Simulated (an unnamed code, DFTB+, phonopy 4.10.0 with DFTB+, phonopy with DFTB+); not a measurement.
## CuS (F-43m): cheap methods against DFT phonons

Aim: how near do cheap force models come to DFT for the phonons of CuS (F-43m)?

Calculated with the unnamed code; DFT LDA, scalar-relativistic, plane waves, PAW (first level).

Report form: the programs' logs are mostly left out.

### Step 1. Set-up

Symmetry: F-43m, No. 216, cubic system. The conventional cell has a = 5.160 Å, b = 5.160 Å, c = 5.160 Å, α = 90.00°, β = 90.00°, γ = 90.00°. Cu has 4 S at 2.23 Å nearest. Nearest to S lie 4 Cu at 2.23 Å. Farther neighbours and most contacts between anions are not listed.

### Step 2. A probe with smearing

A cheap run with smearing and empty bands tells whether the crystal has a gap, which sets the smearing width and the k meshes later on.

File input.yaml:

```yaml
crystal:
  lattice:
    - [-2.58003011, 0.0, 2.58003011]
    - [0.0, 2.58003011, 2.58003011]
    - [-2.58003011, 2.58003011, 0.0]
  atoms:
    - { symbol: Cu, position: [0.25, 0.25, 0.25] }
    - { symbol: S, position: [0.0, 0.0, 0.0] }
kpoints:
  mp_grid: { grid: [6, 6, 6] }
hamiltonian:
  xc: lda
scf:
  occupations: { method: gaussian, width: 0.1 }
output:
  forces: true
  stress: true
  eigenvalues: true
```

Run with:

```console
$ dft run input.yaml --threads 2 --pin off --max-ram 5120MiB --backend cpu --events-out ev --progress --plain --runs-dir out
```

It took 0.49 s on 2 threads of Intel Xeon Platinum 8488C (Sapphire Rapids), shared host; peak memory 0.34 GiB; 0.81 s of CPU time.

Numbers from this step:

```yaml
pressure: -5.200 GPa
volume_per_atom: 17.17 Å³
gap_on_the_k_mesh: 0 eV
```

No gap opens on this mesh, so smearing is kept; the start stands at -5.2 GPa.

### Step 3. Relaxation

Harmonic phonons need atoms free of forces, and the cell at zero pressure is wanted, so the reference level first brings cell and atoms to rest.

input.yaml, the sections that differ from step 2:

```yaml
kpoints:
  mp_grid: { grid: [12, 12, 12] }
output:
  forces: true
  stress: true
  eigenvalues: true
  write_density: true
  write_potential: true
  elf: true
  volumetric_format: npy
relax:
  adjacent_minimum: "off"
  f_tol: 0.005
  max_steps: 80
  cell: { stress_tol: 0.05 }
# crystal, hamiltonian, scf: as in step 2
```

Run time: 13 s. Hardware: 2 threads; peak memory 0.42 GiB; 25 s of CPU time.

Step by step:

```tsv
step	energy less that of the first step (eV)	largest force component (eV/Å)	pressure (GPa)	volume (Å³)
1	0.0000	0.0000	-5.16	34.35
2	-0.0237	0.0000	-2.61	33.39
3	-0.0310	0.0000	0.30	32.46
4	-0.0310	0.0000	0.00	32.55
5*	-0.0305	0.0000	0.00	32.55
```

Relaxation steps marked * repeat the geometry before them on a plane-wave basis chosen anew for their cell, so energy and pressure can jump there.

The run keeps the 24 symmetry operations that it works with, so distortions that break them were not tested.

```tsv
conventional cell, symmetrised	before	after	change
a (Å)	5.160	5.068	-1.8 %
b (Å)	5.160	5.068	-1.8 %
c (Å)	5.160	5.068	-1.8 %
volume (Å³/atom)	17.17	16.28	-5.2 %
```

Final coordinates:

```
Cu S
1.0
    -2.53422    0.00000    2.53422
     0.00000    2.53422    2.53422
    -2.53422    2.53422    0.00000
Cu S
1 1
Cartesian
  -1.2671 1.2671 1.2671
  0.0000 0.0000 0.0000
```

Numbers from this step:

```yaml
pressure: -0.004240 GPa
volume_per_atom: 16.28 Å³
```

### Step 4. Tight relaxation

Linear response wants forces and stress near zero, so the relaxation is tightened. Mesh or smearing change with it, which can move the cell a little.

File input.yaml:

```yaml
crystal:
  lattice:
    - [-2.5342192543, 0.0, 2.5342192543]
    - [0.0, 2.5342192543, 2.5342192543]
    - [-2.5342192543, 2.5342192543, 0.0]
  atoms:
    - { symbol: Cu, position: [0.25, 0.25, 0.25] }
    - { symbol: S, position: [0.0, 0.0, 0.0] }
kpoints:
  mp_grid: { grid: [12, 12, 12] }
hamiltonian:
  xc: lda
scf:
  occupations: { method: methfessel_paxton, width: 0.15 }
output:
  forces: true
  stress: true
  eigenvalues: true
relax:
  adjacent_minimum: "off"
  f_tol: 0.001
  max_steps: 60
  cell: { stress_tol: 0.01 }
```

The job ended after 7.4 s (2 threads; peak memory 0.43 GiB; 14 s of CPU time).

Little changed from the start: no atom moved by 0.005 Å and no cell edge by 0.1 %.

Worked out from the results:

| Quantity | Value |
| --- | --- |
| pressure | 1.41e-5 GPa |
| volume per atom | 16.27 Å³ |

The pressure is down to 1.4e-5 GPa, small enough for phonons.

### Step 5. Reference phonons by linear response

Linear response needs no supercell and no finite shift, so it serves as the reference.

File input.yaml:

```yaml
crystal:
  lattice:
    - [-2.5339409336, 0.0, 2.5339409336]
    - [0.0, 2.5339409336, 2.5339409336]
    - [-2.5339409336, 2.5339409336, 0.0]
  atoms:
    - { symbol: Cu, position: [0.25, 0.25, 0.25] }
    - { symbol: S, position: [0.0, 0.0, 0.0] }
kpoints:
  mp_grid: { grid: [12, 12, 12] }
hamiltonian:
  xc: lda
scf:
  occupations: { method: methfessel_paxton, width: 0.15 }
output:
  eigenvalues: true
phonons:
  method: dfpt
  qmesh: [3, 3, 3]
  temperatures: { t_max: 1000, t_step: 50 }
  qpath:
    path:
      - [[0.0, 0.0, 0.0], [0.0, 0.5, 0.5], [0.0, 0.625, 0.375]]
      - [[-0.375, 0.375, 0.0], [0.0, 0.0, 0.0], [0.0, 0.5, 0.0], [-0.25, 0.5, 0.25], [0.0, 0.5, 0.5]]
    npoints: 12
```

The job ended after 1.8 min (2 threads; peak memory 1.5 GiB; 3.6 min of CPU time).

Numbers from this step:

* sum-rule residual before enforcement: 9.89e-5 eV/Å²
* lowest frequency on the path: 0 cm⁻¹
* share of modes beyond 3i cm⁻¹ on the dense interpolated mesh: 0
* mean frequency: 217.8 cm⁻¹
* Debye temperature (second moment): 454 K
* logarithmic mean frequency: 182.5 cm⁻¹
* highest optical zone-centre mode (no LO-TO term): 302.3 cm⁻¹
* lowest optical zone-centre mode: 302.3 cm⁻¹
* lowest mode on the q mesh (acoustic ones at the zone centre apart): 63.69 cm⁻¹
* zero-point energy per atom: 40.51 meV
* heat capacity at 300 K: 22.38 J/(mol atoms K)
* vibrational entropy at 300 K: 29.61 J/(mol atoms K)

Frequencies (cm⁻¹) at each irreducible wavevector; negative means imaginary. Frequencies by wavevector:

```tsv
q (fractions)	star	mode 1	mode 2	mode 3	mode 4	mode 5	mode 6
0 0 0	1	0	0	0	302.3	302.3	302.3
0 0 0.3333	8	63.69	63.69	164.9	317.9	320.8	320.8
0 0.3333 0.3333	6	84.68	84.68	179.7	313.8	318.1	318.1
0 0.3333 -0.3333	12	81.38	108.2	191.8	315.1	325.5	346.2
```

No LO-TO term; unit eigenvectors of the mass-weighted matrix. Modes at Γ, with each element's share of the kinetic energy:

```tsv
mode	frequency (cm⁻¹)	symmetry	Cu %	S %
1	0.0	T2	66	34
2	0.0	T2	66	34
3	0.0	T2	66	34
4	302.3	T2	34	66
5	302.3	T2	34	66
6	302.3	T2	34	66
```

Displacements in mode 4 (302.3 cm⁻¹), the largest set to 1:
```
Cu1  0.00 -0.50  0.08
S2   0.00  1.00 -0.16
```

The lowest mode on the 3×3×3 mesh, acoustic ones at Γ apart, lies at 64 cm⁻¹.

### Step 6. Forces on displaced supercells, DFTB+ GFN1-xTB

Moving one atom of a 3×3×3 supercell by 0.02 Å and reading all forces gives a row of force constants; symmetry keeps the number of cells small. Extended tight binding keeps a minimal basis and fitted matrix elements, to save cost against DFT; its parameters were fitted to molecules.

This step: GFN1-xTB tight binding, periodic (DFTB+ 25.1).

File forces.py:

```python
import os
import numpy as np
from ase.io import read, write
from ase.units import Rydberg
from ase.calculators.dftb import Dftb
from glob import glob

def calculator(label):
    return Dftb(label=label, directory=label, kpts={'size': (4, 4, 4), 'gamma': True}, Hamiltonian_='xTB', Hamiltonian_Method='GFN1-xTB', Hamiltonian_SCCTolerance=1e-8, Hamiltonian_MaxSCCIterations=200, Hamiltonian_Filling='Fermi { Temperature [K] = 1160 }', Hamiltonian_Mixer='Broyden { MixingParameter = 0.1 }')

forces = []
for name in sorted(glob('POSCAR-*')):
    atoms = read(name, format='vasp')
    atoms.calc = calculator(name.replace('POSCAR', 'disp'))
    forces.append(atoms.get_forces())
    print(name, 'energy', round(atoms.get_potential_energy(), 6), 'eV  largest force', round(float(abs(forces[-1]).max()), 5), 'eV/A', flush=True)
np.save('forces.npy', np.array(forces))
```

File POSCAR:

```
Cu S 
 1.0000000000000000
    -2.5339409335844705   -0.0000000000000000    2.5339409335844705
    -0.0000000000000000    2.5339409335844705    2.5339409335844705
    -2.5339409335844705    2.5339409335844705    0.0000000000000000
 Cu  S  
   1   1
Direct
  0.2500000000000000  0.2500000000000000  0.2500000000000000
 -0.0000000000000000  0.0000000000000000  0.0000000000000000
```

File displace.py:

```python
import phonopy
from phonopy.interface.calculator import read_crystal_structure, write_supercells_with_displacements
cell, info = read_crystal_structure('POSCAR', interface_mode='vasp')
ph = phonopy.Phonopy(cell, supercell_matrix=[3, 3, 3], primitive_matrix='P')
ph.generate_displacements(distance=0.02)
write_supercells_with_displacements('vasp', ph.supercell, ph.supercells_with_displacements)
ph.save('phonopy_disp.yaml')
print(len(ph.supercells_with_displacements), 'displaced supercells of', len(ph.supercell), 'atoms')
```

Run with:

```console
$ python displace.py
$ OMP_NUM_THREADS=2 python forces.py
```

The largest force components lie between 0.16 and 0.17 eV/Å.

### Step 7. From forces to phonons, DFTB+ GFN1-xTB

Forces over shifts give the constants, symmetry fills in the rest, and the drift of the forces is removed so that the acoustic modes vanish at Γ. Only wavevectors that fit the supercell are exact.

File phonons.py:

```python
import numpy as np
import phonopy

ph = phonopy.load('phonopy_disp.yaml', produce_fc=False, is_nac=False)
f = np.load('forces.npy')
ph.forces = f - f.mean(axis=1, keepdims=True)
ph.produce_force_constants()
ph.symmetrize_force_constants()
ph.run_mesh([3, 3, 3], is_gamma_center=True)
m = ph.get_mesh_dict()
for q, w, x in zip(m['qpoints'], m['weights'], m['frequencies']):
    print('q', np.round(q, 4), 'weight', w, 'THz', np.round(x, 3))
ph.run_mesh([15, 15, 15], is_gamma_center=True)
ph.run_thermal_properties(temperatures=[100, 300], cutoff_frequency=0.05)
for t, F, S, C in zip(*ph.thermal_properties.thermal_properties):
    print(f'T {t:.0f} K  F {F:.3f} kJ/mol  S {S:.3f} J/K/mol  Cv {C:.3f} J/K/mol')
```

Run with:

```console
$ python phonons.py
```

Numbers from this step:

```yaml
share_of_modes_beyond_3i_cm_minus1_on_the_dense_interpolated_mesh: 0.0255
lowest_frequency_on_the_path: -21.90 cm⁻¹
highest_optical_zone_centre_mode_no_lo_to_term: 355.5 cm⁻¹
lowest_optical_zone_centre_mode: 355.5 cm⁻¹
lowest_mode_on_the_q_mesh_acoustic_ones_at_the_zone_centre_apart: 6.34 cm⁻¹
```

No LO-TO term; unit eigenvectors of the mass-weighted matrix. Modes at Γ, with each element's share of the kinetic energy:

```tsv
mode	frequency (cm⁻¹)	symmetry	Cu %	S %
1	0.0	T2	66	34
2	0.0	T2	66	34
3	0.0	T2	66	34
4	355.5	T2	34	66
5	355.5	T2	34	66
6	355.5	T2	34	66
```

Frequencies (cm⁻¹) at each irreducible wavevector; negative means imaginary. Frequencies by wavevector:

```tsv
q (fractions)	star	mode 1	mode 2	mode 3	mode 4	mode 5	mode 6
0 0 0	1	0	0	0	355.5	355.5	355.5
0.3333 0 0	8	6.34	6.34	166	355.9	370.3	370.3
0.3333 0.3333 0	6	38.22	38.22	201.6	338.6	375.2	375.2
-0.3333 0.3333 0	12	17.26	67.44	211.8	331.1	380.3	401.4
```

Phonopy, no LO-TO term. The phonon branches at the labelled points (cm⁻¹):

```tsv
point	branch 1	branch 2	branch 3	branch 4	branch 5	branch 6
Γ	0	0	0	356	356	356
halfway	42	42	164	344	367	367
X	-22	-22	231	334	386	386
halfway	-16	29	228	332	385	392
U	13	58	220	330	383	400
jump to K	13	58	220	330	383	400
halfway	-19	52	164	343	368	376
Γ	0	0	0	356	356	356
halfway	-6	-6	142	352	365	365
L	14	14	181	365	376	376
halfway	27	64	200	338	380	396
W	22	66	221	324	393	397
halfway	-2	43	226	329	390	392
X	-22	-22	231	334	386	386
```

The phonon density of states has structure finer than the step of the table below, so its rows give means over 10 cm⁻¹, whole bins alone (the curve runs from -31 to 423 cm⁻¹). Peaks (cm⁻¹: height): Cu 23.3: 0.0348, 63.3: 0.0226, 217.6: 0.0160, 377.6: 0.0223; S 23.3: 0.0166, 334.7: 0.0375, 377.6: 0.0481.

Phonopy on the run's constants, 19x19x19 mesh, Gaussian sigma 3.2 cm-1. The phonon density of states by wavenumber; means over each step; values in 1/cm⁻¹/cell:

```tsv
wavenumber (cm⁻¹)	Cu	S
-20	0.00308	0.00148
-10	0.00581	0.00281
0	0.00347	0.00167
10	0.00842	0.00400
20	0.0262	0.0125
30	0.0269	0.0128
40	0.0169	0.00787
50	0.0161	0.00726
60	0.0201	0.00875
70	0.0101	0.00431
80	4.4e-4	2.0e-4
90	4.6e-4	2.1e-4
100	4.2e-4	1.8e-4
110	8.8e-4	3.7e-4
120	7.9e-4	3.2e-4
130	0.00138	5.3e-4
140	0.00149	5.4e-4
150	0.00237	8.1e-4
160	0.00321	9.9e-4
170	0.00507	0.00141
180	0.00965	0.00235
190	0.0124	0.00248
200	0.0135	0.00194
210	0.0151	0.00130
220	0.0138	5.2e-4
230	0.00412	6.2e-5
240	9.1e-5	0
250	0	0
260	0	0
270	0	0
280	0	0
290	0	0
300	0	0
310	0	7.4e-6
320	1.2e-4	0.00369
330	0.00220	0.0291
340	0.00575	0.0304
350	0.00609	0.0191
360	0.00662	0.0147
370	0.0141	0.0298
380	0.0207	0.0452
390	0.0144	0.0326
400	0.00739	0.0168
410	3.3e-4	7.5e-4
```

The thermal lines of the log leave the imaginary modes out and are not taken as results.

The highest mode goes from 346 cm⁻¹ in the first level to 402 cm⁻¹ in the same cell, which was relaxed with LDA and not with GFN1-xTB. Between the solved points the interpolation dips to 22i cm⁻¹, which a larger supercell would have to confirm.

### Step 8. Side by side: unnamed-code LDA and DFTB+ GFN1-xTB

Modes are matched by rank at each shared wavevector, so modes of unlike symmetry can be paired where their order differs.

Numbers from this step:

- root-mean-square difference: 46.71 cm⁻¹
- largest difference: 64.12 cm⁻¹
- root-mean-square difference on the path: 50.1 cm⁻¹
- largest difference on the path: 103.4 cm⁻¹

The 12 of 21 modes that differ most. Frequencies side by side:

```tsv
q (reciprocal lattice)	mode	unnamed-code LDA (cm⁻¹)	DFTB+ GFN1-xTB (cm⁻¹)
0 0 0	4	302.3	355.5
0 0 0	5	302.3	355.5
0 0 0	6	302.3	355.5
0 0 0.3333	1	63.69	6.34
0 0 0.3333	2	63.69	6.34
0 0 0.3333	5	320.8	370.3
0 0 0.3333	6	320.8	370.3
0 0.3333 0.3333	5	318.1	375.2
0 0.3333 0.3333	6	318.1	375.2
0 0.3333 -0.3333	1	81.38	17.26
0 0.3333 -0.3333	5	325.5	380.3
0 0.3333 -0.3333	6	346.2	401.4
```

Lines: unnamed-code LDA. The phonon branches at the labelled points (cm⁻¹):

```tsv
point	branch 1	branch 2	branch 3	branch 4	branch 5	branch 6
Γ	0	0	0	302	302	302
halfway	77	77	148	311	311	311
X	82	82	203	317	328	328
halfway	82	90	201	316	328	334
U	83	104	196	315	326	344
K	83	104	196	315	326	344
halfway	54	86	157	307	318	322
Γ	0	0	0	302	302	302
halfway	52	52	140	308	314	314
L	73	73	180	328	328	333
halfway	82	102	186	316	327	343
W	89	106	196	312	338	339
halfway	85	95	199	314	334	334
X	82	82	203	317	328	328
```

The same for DFTB+ GFN1-xTB:

```tsv
point	branch 1	branch 2	branch 3	branch 4	branch 5	branch 6
Γ	0	0	0	356	356	356
X	-22	-22	231	334	386	386
U	13	58	220	330	383	400
K	13	58	220	330	383	400
Γ	0	0	0	356	356	356
L	14	14	181	365	376	376
W	22	66	221	324	393	397
X	-22	-22	231	334	386	386
```

Differences on the mesh leave out the acoustic modes at Γ and count each listed wavevector once.

The largest difference on the solved modes is 64.1 cm⁻¹, 19 % of the first level's highest frequency, between 81 and 17 cm⁻¹ as paired by rank; along the path, away from Γ and branch by branch, the interpolated bands part by up to 103 cm⁻¹.

### Step 9. The level's own cell, DFTB+ GFN1-xTB

A level has its own equilibrium cell, which is sought here; levels that aren't relaxed below take the first one's cell. 

File relax.py:

```python
import os
import numpy as np
from ase.io import read, write
from ase.units import Rydberg
from ase.calculators.dftb import Dftb
from ase.constraints import FixSymmetry
from ase.optimize import BFGS
from ase.filters import FrechetCellFilter

def calculator(label):
    return Dftb(label=label, directory=label, kpts={'size': (12, 12, 12), 'gamma': True}, Hamiltonian_='xTB', Hamiltonian_Method='GFN1-xTB', Hamiltonian_SCCTolerance=1e-8, Hamiltonian_MaxSCCIterations=200, Hamiltonian_Filling='Fermi { Temperature [K] = 1160 }', Hamiltonian_Mixer='Broyden { MixingParameter = 0.1 }')

atoms = read('POSCAR')
atoms.set_constraint(FixSymmetry(atoms))
atoms.calc = calculator('relax')
opt = BFGS(FrechetCellFilter(atoms), trajectory='relax.traj')
if not opt.run(fmax=0.002, steps=60):
    raise RuntimeError('relaxation not converged')
print('cell', atoms.cell.cellpar().round(4), 'volume per atom', round(atoms.get_volume() / len(atoms), 4))
atoms.set_constraint()
if not os.environ.get('OMPI_COMM_WORLD_RANK', '0').strip('0'):
    write('POSCAR_relaxed', atoms, format='vasp', direct=True, parallel=False)
```

POSCAR is that of step 6.

Run with:

```console
$ OMP_NUM_THREADS=2 python relax.py
```

Relaxation path:

```tsv
step	energy less that of the first step (eV)	volume (Å³)
1	0.0000	32.54
2	-0.1214	33.86
3	-0.2517	37.30
4	-0.2528	37.91
5	-0.2526	37.98
```

```tsv
conventional cell, symmetrised	before	after	change
a (Å)	5.068	5.336	+5.3 %
b (Å)	5.068	5.336	+5.3 %
c (Å)	5.068	5.336	+5.3 %
volume (Å³/atom)	16.27	18.99	+16.7 %
```

The relaxed structure:

```xyz
2
Lattice="-2.6679 0.0000 2.6679 0.0000 2.6679 2.6679 -2.6679 2.6679 0.0000" Properties=species:S:1:pos:R:3 pbc="T T T"
Cu   -1.3339    1.3339    1.3339
S     0.0000    0.0000    0.0000
```

Worked out from the results:

```
volume per atom : 18.99 Å³
```

Its volume is 16.7 % above that of the first level.

### Step 10. Displaced cells, DFTB+ GFN1-xTB (own cell)

forces.py is that of step 6.

File POSCAR:

```
Cu S 
 1.0000000000000000
    -2.6678594000000007    0.0000000000000000    2.6678594000000007
     0.0000000000000000    2.6678594000000002    2.6678594000000011
    -2.6678594000000007    2.6678594000000002    0.0000000000000000
 Cu  S  
   1   1
Direct
  0.2500000000000001  0.2500000000000000  0.2499999999999999
 -0.0000000000000000  0.0000000000000000  0.0000000000000000
```

displace.py is that of step 6.

Run with:

```console
$ python displace.py
$ OMP_NUM_THREADS=2 python forces.py
```

The largest force components lie between 0.096 and 0.10 eV/Å.

### Step 11. From forces to phonons, DFTB+ GFN1-xTB (own cell)

phonons.py is that of step 7.

Run with:

```console
$ python phonons.py
```

Numbers from this step:

- share of modes beyond 3i cm⁻¹ on the dense interpolated mesh: 0
- mean frequency: 192.8 cm⁻¹
- Debye temperature (second moment): 395 K
- logarithmic mean frequency: 166.4 cm⁻¹
- lowest frequency on the path: 0 cm⁻¹
- highest optical zone-centre mode (no LO-TO term): 271.8 cm⁻¹
- lowest optical zone-centre mode: 271.8 cm⁻¹
- lowest mode on the q mesh (acoustic ones at the zone centre apart): 60.21 cm⁻¹
- zero-point energy per atom: 35.84 meV
- heat capacity at 300 K: 22.94 J/(mol atoms K)
- vibrational entropy at 300 K: 31.61 J/(mol atoms K)

No LO-TO term; unit eigenvectors of the mass-weighted matrix. The modes at Γ (shares of kinetic energy by element, %):

```tsv
mode	frequency (cm⁻¹)	symmetry	Cu %	S %
1	0.0	T2	66	34
2	0.0	T2	66	34
3	0.0	T2	66	34
4	271.8	T2	34	66
5	271.8	T2	34	66
6	271.8	T2	34	66
```

Frequencies (cm⁻¹) at each irreducible wavevector; negative means imaginary. Frequencies by wavevector:

```tsv
q (fractions)	star	mode 1	mode 2	mode 3	mode 4	mode 5	mode 6
0 0 0	1	0	0	0	271.8	271.8	271.8
0.3333 0 0	8	60.21	60.21	153	268.9	278.7	278.7
0.3333 0.3333 0	6	85.43	85.43	164.2	267.9	278.1	278.1
-0.3333 0.3333 0	12	83.25	111.5	173.6	259	283.1	299.6
```

Phonopy, no LO-TO term. The phonon branches at the labelled points (cm⁻¹):

```tsv
point	branch 1	branch 2	branch 3	branch 4	branch 5	branch 6
Γ	0	0	0	272	272	272
halfway	74	74	135	269	274	274
X	92	92	188	267	285	285
halfway	91	98	185	264	285	291
U	88	109	178	260	284	298
jump to K	88	109	178	260	284	298
halfway	52	82	143	262	278	280
Γ	0	0	0	272	272	272
halfway	49	49	130	266	276	276
L	69	69	167	277	282	282
halfway	82	101	170	262	284	296
W	100	106	178	256	294	294
halfway	96	99	182	261	290	290
X	92	92	188	267	285	285
```

The phonon density of states has structure finer than the step of the table below, so its rows give means over 10 cm⁻¹, whole bins alone (the curve runs from -10 to 318 cm⁻¹). Peaks (cm⁻¹: height): Cu 89.1: 0.0377, 169.7: 0.0370, 281.2: 0.0334; S 89.1: 0.0145, 262.6: 0.0771, 283.3: 0.0841.

Phonopy on the run's constants, 19x19x19 mesh, Gaussian sigma 2.3 cm-1. Phonon density of states against wavenumber; means over each step; values in 1/cm⁻¹/cell:

```tsv
wavenumber (cm⁻¹)	Cu	S
0	2.8e-5	1.4e-5
10	2.3e-4	1.2e-4
20	7.3e-4	3.6e-4
30	0.00182	8.9e-4
40	0.00326	0.00156
50	0.00592	0.00275
60	0.0105	0.00473
70	0.0207	0.00891
80	0.0290	0.0119
90	0.0351	0.0134
100	0.0255	0.00916
110	0.0143	0.00489
120	0.00195	6.5e-4
130	0.00268	7.8e-4
140	0.00393	9.8e-4
150	0.00675	0.00137
160	0.0161	0.00235
170	0.0340	0.00288
180	0.0177	5.1e-4
190	0.00153	1.5e-5
200	0	0
210	0	0
220	0	0
230	0	0
240	0	0
250	1.0e-4	0.00261
260	0.00626	0.0563
270	0.0118	0.0408
280	0.0274	0.0675
290	0.0169	0.0475
300	0.00575	0.0169
310	1.6e-5	4.6e-5
```

Harmonic thermodynamic functions per atom, summed over the density of states scaled to three modes an atom; melting is ignored. Thermodynamic functions:

```tsv
T (K)	F_vib (meV/atom)	S (J/mol-atom/K)	C_V (J/mol-atom/K)
0	35.84	0	0
50	35.28	3.513	6.544
100	31.68	10.44	13.92
200	14.2	22.7	20.82
300	-14.19	31.61	22.94
400	-50.59	38.34	23.78
500	-93.19	43.7	24.18
600	-140.8	48.13	24.41
700	-192.7	51.9	24.55
800	-248.3	55.19	24.64
900	-307	58.09	24.7
1000	-368.6	60.7	24.75
```

The highest mode goes from 346 cm⁻¹ in the first level to 300 cm⁻¹, in a cell 16.7 % larger, which alone would push it that way.

[end of part 1 of 2]

[Host names and launcher messages were left out of these logs when they were recorded.]

[Logs are printed without paths, hosts, clocks, repeated set-up lines and the standing remarks that a program may print on its own settings, such as how far it seeks lower states.]

[Hosts, paths, dates, database ids (printed as entryN), source tags and the programs' standing remarks are cut or masked in the printed files.]
